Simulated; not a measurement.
# BP (F-43m): Sr_B, q = −1, part 2 of 2

Aim: the structure, spin and electronic states of Sr_B in BP (F-43m) with charge −1. The model is a cell of 54 host atoms with 1 B taken out and 1 Sr put in.

Plane-wave PAW DFT, r2SCAN; relaxation and single points of a defect supercell at fixed charge in a uniform background.

So far. Step 2 (Geometry, r2SCAN): Among the atoms that came to bonding distance: P40–P4 2.47 Å (from 3.21); P22–P4 2.47 Å (from 3.21).

### 3. Single point on the relaxed structure

Level of this step: plane-wave PAW DFT, r2SCAN; single point of a charged defect supercell on the structure relaxed with r2SCAN; PAW set soft_1.

This run also reports how far each state near the gap is spread.

Input file qm1.point/input.yaml:

```yaml
crystal:
  checkpoint: "../qm1.relax.run"
  host: checkpoint
total_charge: -1
basis:
  ecutwfc: 500
  xc_grid: 2
hamiltonian:
  xc: r2scan
  pseudopotentials: { kind: paw, paw: { folder: soft_1 } }
kpoints:
  mp_grid: { grid: [2, 2, 2], shift: [0.5, 0.5, 0.5] }
scf:
  occupations: { method: fixed }
  max_iter: 100
output:
  forces: true
  eigenvalues: true
  charged_corrections:
    epsilon: 9.31
    static_epsilon: 9.42
    defect_position: [0.666667, 0.333333, 0.666667]
  eigenstates: { localisation: true }
  populations: true
  band_densities: [{ bands: [v1, v1] }, { bands: [c1, c1] }]
  write_density: true
  write_potential: true
  volumetric_format: npy
  elf: true
checkpoint:
  read: "../qm1.relax.run"
  write: "../qm1.point.run"
  compress: false
  write_wavefunctions: false
  write_every: 100000
```

Launch:

```console
> dft run input.yaml --threads 4 --pin off --max-ram 7536MiB --backend cpu --events-out ev --progress --plain --runs-dir out
```

Numbers of over 12 decimals in the logs are rounded to 6 here.

Log:

```text
[...]
crystal.checkpoint: the structure is that of <dir>, a `relax` run, at its step 13: its result, under r2scan at a charge of -1 e; 54 atoms read, 0 with a starting moment; crystal.structure_sha256 for this input is
[...]
Crystal: 54 atoms, lattice volume = 630.129 Å³
Basis set: ecut = 500 eV, 16049 PW (Γ), exchange–correlation on 144×144×144 points (8 copies of the dense FFT grid, shifted against one another)
Bands: 166, of which v1, the nominal top of the filled ones, is band 112 counted from 1 (111 counted from 0)
Symmetry: 1 space group operations
[...]
k-points: 4 of 8 (time reversal used)
[...]
SCF iter   1: F=—  HF=-28131.058289 eV  |F-HF|=—  |Δ(HF+E_count)|=         —  Δρ=1.90e-6  dr2=1.85e-8  dr2_τ=6.34e-10  ethr=2.61e-11  ⟨swp⟩=3.0  Hψ=1550  notcnv=0
[...]
SCF iter   2: F=-28131.058289 eV  HF=-28131.058289 eV  |F-HF|=3.95e-9  |Δ(HF+E_count)|=   6.68e-9  Δρ=1.21e-6  dr2=7.51e-9  dr2_τ=2.41e-10  ethr=8.25e-12  ⟨swp⟩=9.0  Hψ=3599  notcnv=0
SCF 1 converged in 2 iterations: F = -28131.058289 eV  dr2 = 7.51e-9
[...]
SCF converged after 2 iterations
Free energy (F): -28131.058289 eV
[...]
Internal energy: -28131.058289 eV  (E = F + TS)
E sigma→0 (E₀):  -28131.058289 eV
Fermi energy:    10.381516 eV
[...]
--- Forces (eV/Å), atoms counted from 1 ---
  atom   1  B      0.00012295     0.00015213    -0.00044659
  atom   2  P      0.00179480     0.00113024     0.00091749
  [... 19 atoms left out ...]
  atom  22  P     -0.00043726     0.00063735     0.00150945
  [... 1 atom left out ...]
  atom  24  P      0.00103183     0.00006210     0.00053405
  atom  25  B     -0.00082657    -0.00051665    -0.00073753
  [... 2 atoms left out ...]
  atom  28  P     -0.00204809     0.00047664     0.00003277
  atom  29  B      0.00116808    -0.00073599    -0.00158680
  [... 5 atoms left out ...]
  atom  35  B     -0.00072693    -0.00029486    -0.00064213
  [... 1 atom left out ...]
  atom  37  B     -0.00021009    -0.00127888    -0.00134318
  [... 2 atoms left out ...]
  atom  40  P     -0.00033360     0.00046475     0.00182379
  [... 6 atoms left out ...]
  atom  47  Sr     0.00092792    -0.00206326    -0.00448314
  [... 3 atoms left out ...]
  atom  51  B      0.00007244    -0.00137081    -0.00097595
  [... 3 atoms left out ...]
  max |Σ_I F_I| component: 6.48e-3 eV/Å
--- Charged-cell corrections in eV (Makov–Payne, q = -1.000 e, ε = 9.310 of the electrons, 9.420 with the ions) ---
[...]
E_corr1          = +0.260537  (monopole, q²α_M/2εL)
  F Makov-Payne    = n/a  (the rows are of the electrons' constant alone; dft place-levels tells what screens the charge)
[...]
--- Band table (eV) ---
[...]
[... further k-points left out ...]
--- Löwdin populations: 54 sites ---
  site symbol       q [e]
     0      B      3.6504
     1      P      4.2395
  [... 19 atoms left out ...]
    21      P      4.7069
  [... 1 atom left out ...]
    23      P      4.8420
    24      B      3.6895
  [... 2 atoms left out ...]
    27      P      4.8421
    28      B      3.7386
  [... 5 atoms left out ...]
    34      B      3.6901
  [... 1 atom left out ...]
    36      B      3.6747
  [... 2 atoms left out ...]
    39      P      4.7163
  [... 6 atoms left out ...]
    46     Sr      8.2098
  [... 3 atoms left out ...]
    50      B      3.6754
  [... 3 atoms left out ...]
  spilling = 0.010445 (of n_electrons = 224.000000)
--- Band densities, each state counted as filled ---
  window                                       electrons  max residual (eV)  cut levels
  bands: [v1, v1]                               2.000000             2.8e-9           0
  bands: [c1, c1]                               2.000000             1.9e-5           0
```

Wall time 26 s (4 threads of Arm Neoverse V2, shared host); peak memory 2.6 GiB; 1.7 min of CPU time.

From eigenstates.tsv, first k-point; energies on the run's zero. The participation number counts the atoms that a state is spread over, of 54; bands count from 0.

| spin | band | energy (eV) | occupation | participation | largest share on | share |
| --- | --- | --- | --- | --- | --- | --- |
| both | 106 | 8.504 | 2.00 | 41.2 | P22 | 0.05 |
| both | 107 | 8.899 | 2.00 | 43.9 | P24 | 0.05 |
| both | 108 | 9.014 | 2.00 | 43.2 | P40 | 0.07 |
| both | 109 | 9.685 | 2.00 | 16.5 | P22 | 0.20 |
| both | 110 | 9.968 | 2.00 | 18.3 | P40 | 0.18 |
| both | 111 | 10.087 | 2.00 | 12.4 | P28 | 0.18 |
| both | 112 | 11.378 | 0.00 | 45.1 | P40 | 0.04 |
| both | 113 | 11.427 | 0.00 | 50.0 | P50 | 0.03 |
| both | 114 | 11.480 | 0.00 | 48.3 | P14 | 0.04 |
| both | 115 | 11.665 | 0.00 | 44.3 | P48 | 0.04 |
| both | 116 | 11.715 | 0.00 | 42.4 | P52 | 0.04 |

Under r2SCAN at the first k-point of a 2×2×2 shifted mesh, the highest filled state is spread over 12 of 54 atoms, and the lowest empty one, 1.29 eV above it, is spread over 45 of 54 atoms.

Valence electrons by atom (Löwdin), nearest atoms first, with the excess over far atoms of the same element, which can also hold differences between inequivalent host sites (the log counts sites from 0):

| atom | distance from the centre (Å) | electrons | excess |
| --- | --- | --- | --- |
| Sr47 | 0.75 | 8.210 | - |
| P24 | 2.12 | 4.842 | 0.564 |
| P28 | 2.13 | 4.842 | 0.564 |
| P40 | 2.88 | 4.716 | 0.438 |
| P22 | 2.88 | 4.707 | 0.429 |
| B51 | 3.21 | 3.675 | 0.028 |
| B37 | 3.22 | 3.675 | 0.027 |
| B29 | 3.23 | 3.739 | 0.091 |

Smooth density of the highest filled band in the ac plane at fractional y = 0.333, through the centre, with atoms of B and Sr within 0.45 Å of it.

Values in Å⁻³, 13 rows by 16 columns, each cell a mean:
```
0.001 0.001 0.001 0.002 0.004 0.008 0.005 0.002 0.003 0.003 0.005 0.007 0.003 0.002 0.002 0.001
0.001 0.001 0.002 0.005 0.005 0.003 0.002 0.004 0.016 0.020 0.008 0.003 0.002 0.003 0.006 0.003
0.002 0.001 0.001 0.003 0.006 0.006 0.002 0.003 0.011 0.023 0.016 0.005 0.001 0.003 0.007 0.004
0.019 0.014 0.002 0.013 0.021 0.014 0.008 0.003 0.002 0.005 0.006 0.004 0.001 0.003 0.009 0.012
0.034 0.060 0.021 0.018 0.062 0.037 0.009 0.005 0.002 0.004 0.010 0.009 0.005 0.002 0.006 0.010
0.004 0.018 0.025 0.011 0.025 0.020 0.005 0.005 0.007 0.004 0.006 0.007 0.008 0.002 0.007 0.006
0.002 0.005 0.003 0.005 0.006 0.003 0.003 0.006 0.005 0.009 0.005 0.007 0.010 0.005 0.008 0.007
0.004 0.003 0.002 0.001 0.004 0.004 0.002 0.003 0.002 0.007 0.009 0.004 0.003 0.003 0.005 0.009
0.009 0.010 0.004 0.003 0.005 0.004 0.005 0.003 0.004 0.012 0.012 0.004 0.002 0.001 0.002 0.005
0.006 0.010 0.014 0.011 0.007 0.002 0.002 0.005 0.010 0.015 0.013 0.005 0.005 0.005 0.004 0.007
0.003 0.001 0.003 0.007 0.009 0.003 0.000 0.001 0.006 0.010 0.005 0.001 0.002 0.004 0.003 0.004
0.002 0.001 0.001 0.006 0.019 0.012 0.002 0.001 0.004 0.018 0.018 0.004 0.001 0.001 0.001 0.002
0.002 0.001 0.001 0.002 0.010 0.013 0.004 0.003 0.003 0.007 0.015 0.008 0.002 0.000 0.001 0.002
```
Columns run along a (9.6 Å), rows up along c (9.6 Å). Atoms in or near the plane, at fractional coordinates: B at (0.00, 0.00), B at (0.01, 0.33), B at (0.00, 0.67), B at (0.33, 0.00), B at (0.33, 0.33), B at (0.32, 0.67), B at (0.66, 0.00), B at (0.67, 0.33), Sr at (0.72, 0.61).

Smooth density of the lowest empty band in the ac plane at fractional y = 0.333, through the centre, with atoms of B and Sr within 0.45 Å of it.

Ten steps, logarithmic in the rise over the least value, from '_' (0.05 × 1e-2 Å⁻³) to '@' (1.59 × 1e-2 Å⁻³), each cell a mean:
```
++****++++++++++++**##**++****++++**######****++======
++**++==++++++==++****++==++++++==++**####******++====
++++++++****++++++====----==**##**++==++++++++****++==
++++++************++==::::==**%%%%##++==----==++****++
++++++**********####**==::--++######**++==----++******
****++**********%%@@%%**======****##****++====++######
##**++++**######%%@@@@##**++++++**********++++**##%%%%
****++++++##%%%%%%%%@@%%##++++++**##**++********######
********++**######**%%%%##********####++++********##**
++**######********++******######**++##%%++**********++
==++**##%%##**++==++**######%%##**==##@@%%++==++++++==
**##****####**++==++**%%%%%%####**++++%%%%##--::....==
##%%####******==++++**##%%%%%%##******######**++====**
%%%%%%##**++++++****####%%%%%%%%%%%%%%%%##########%%%%
@@@@%%##****++****##########%%%%@@@@@@@@%%######%%@@@@
%%%%%%####**++++++**##******####%%%%@@@@%%%%########%%
####**######**++++****++==++******##%%%%##########**++
####++==**************++--==++++**##%%%%##++**####****
******--::==++********++++++++====**######******####**
****++==--__::++**++++++++******--==++**##**####******
****++++==--____--========++****==::==++**********++++
##****++++====--..::--======++++++----++++++++++++****
%%%%##**++++++++====++++++++++++++++==++++++++++++**##
##%%##**++++++**++++********++++++++++****++++====++++
```
Columns run along a (9.6 Å), rows up along c (9.6 Å). Atoms in or near the plane, at fractional coordinates: B at (0.00, 0.00), B at (0.01, 0.33), B at (0.00, 0.67), B at (0.33, 0.00), B at (0.33, 0.33), B at (0.32, 0.67), B at (0.66, 0.00), B at (0.67, 0.33), Sr at (0.72, 0.61).

Electrostatic potential energy in the ac plane at fractional y = 0.333, through the centre, with atoms of B and Sr within 0.45 Å of it. With pseudopotentials it is smooth inside the atoms' cores, unlike the true potential.

Values in eV, 13 rows by 16 columns, each cell a mean:
```
-21  -3  -1 -10  -3 -17 -11   1 -11  -4 -11 -17   2  -7  -6  -6
  8   9   3 -18 -12   6   9   8  -6 -10   6   9   9  -4 -21  -3
  9  12  11   6   0   7  12  12  11   8   9  12  12  10   3   1
-13   9  11   8 -16 -18   5  12  11   7   3   7  11  12   5 -22
-27  -3   2  -1  -6 -26 -11  10  10   2 -25 -25  -2  10  10 -11
  2   6  -2 -23 -10   4   4   5   7   6 -14 -32 -23   4   9   4
  2   8   9   0  -3   7  10   5   2   8   7  -2  -4   5   9   5
  0   8  11   9  -5  -4   9  10   8   1  -4   6   9   9   7  -4
-29  -2   7   6 -12 -31 -10   7   6  -4 -30 -19   6   6   5 -21
-11  -3  -2 -17  -4  -6  -4   2 -15  -9  -5 -11   3  -9 -14  -1
  9  11   7 -11 -12   6  11   9  -5 -15   2  10  10   2 -13  -3
  7  12  12   8   0   4  11  12  10   2   1  10  12  11   6   0
-22   5   9   8 -15 -27  -3   9   8  -5 -29 -12   8   9   4 -26
```
Columns run along a (9.6 Å; values clipped at the 3rd and 97th percentile), rows up along c (9.6 Å). Atoms in or near the plane, at fractional coordinates: B at (0.00, 0.00), B at (0.01, 0.33), B at (0.00, 0.67), B at (0.33, 0.00), B at (0.33, 0.33), B at (0.32, 0.67), B at (0.66, 0.00), B at (0.67, 0.33), Sr at (0.72, 0.61).

From the caveats of place-levels on the r2SCAN run of this state at a 2×2×2 shifted mesh, each cut to its opening words:

- charge −1: it parts from the run at its places by a charge that spreads by about 2.2 Å along one vector (1.4 Å or more is wide), by its potential at epsilon 9.31, taken [...]
- charge −1: its alignment with the host at atomic sites is doubtful: the mean over the far sites moves by +0.1481 eV from their farther parts to their nearer, more than [...]

### 4. Outcome

| Item | Value |
| --- | --- |
| charge | −1 |
| total moment | none, the run has no spin polarisation |
| energy gained in the first finished relaxation of this state as set up | 18.02 eV, from the randomly displaced start |
| largest displacement from the ideal sites | 0.93 Å |
| neighbours of Sr47 | P 2.54, P 2.54, P 2.64, P 2.64, B 2.78, B 2.79, B 2.79, B 2.80 Å |
| move of Sr47 off its site | 0.75 Å |
| highest filled state at the first k-point | spread over 12 of 54 atoms |
| lowest empty state at the first k-point | 1.29 eV above it, spread over 45 of 54 atoms |

**Reading.** At charge −1 the cell relaxes by 18.02 eV from its start (a figure that depends in part on that start) in its first finished relaxation; after the last one (r2SCAN) atoms stand up to 0.93 Å from the ideal sites; at the first k-point the highest filled state is spread over 12 of 54 atoms and the lowest empty one lies 1.29 eV above it. place-levels (r2SCAN) holds charge −1 at 0 μB (lowest) and 2 μB (1.07 eV over the lowest), and puts (0/−1) at 0.92 eV above the valence top, with a gap of 1.41 eV. The energy fell by 18.023 eV from the randomly displaced start; against the sites as typed, P22 ends farthest off, by 0.93 Å, once the mean shift is taken out. Sr47 ends 0.75 Å from where it was put, so the defect's name tells the start alone. Against a neutral run at the same places, place-levels reads the difference in charge as wide (2.16 Å where it is widest against the cell, wide from 1.36 Å); the carrier so read can be that of either run. Keep in mind: r2SCAN makes the gap too small and tends to spread out bound carriers.

[Logs are printed without paths, hosts, clocks, repeated set-up lines and the standing remarks that a program may print on its own settings, such as how far it seeks lower states.]

[Hosts, paths, dates, database ids (printed as entryN), source tags and the programs' standing remarks are cut or masked in the printed files.]

[A defect's name tells the site on which it was built; relaxed atoms can leave that site.]

[For some hosts the program warned that the k-mesh of the response run may be too coarse for force constants and the static dielectric constant; such warnings are not shown here.]
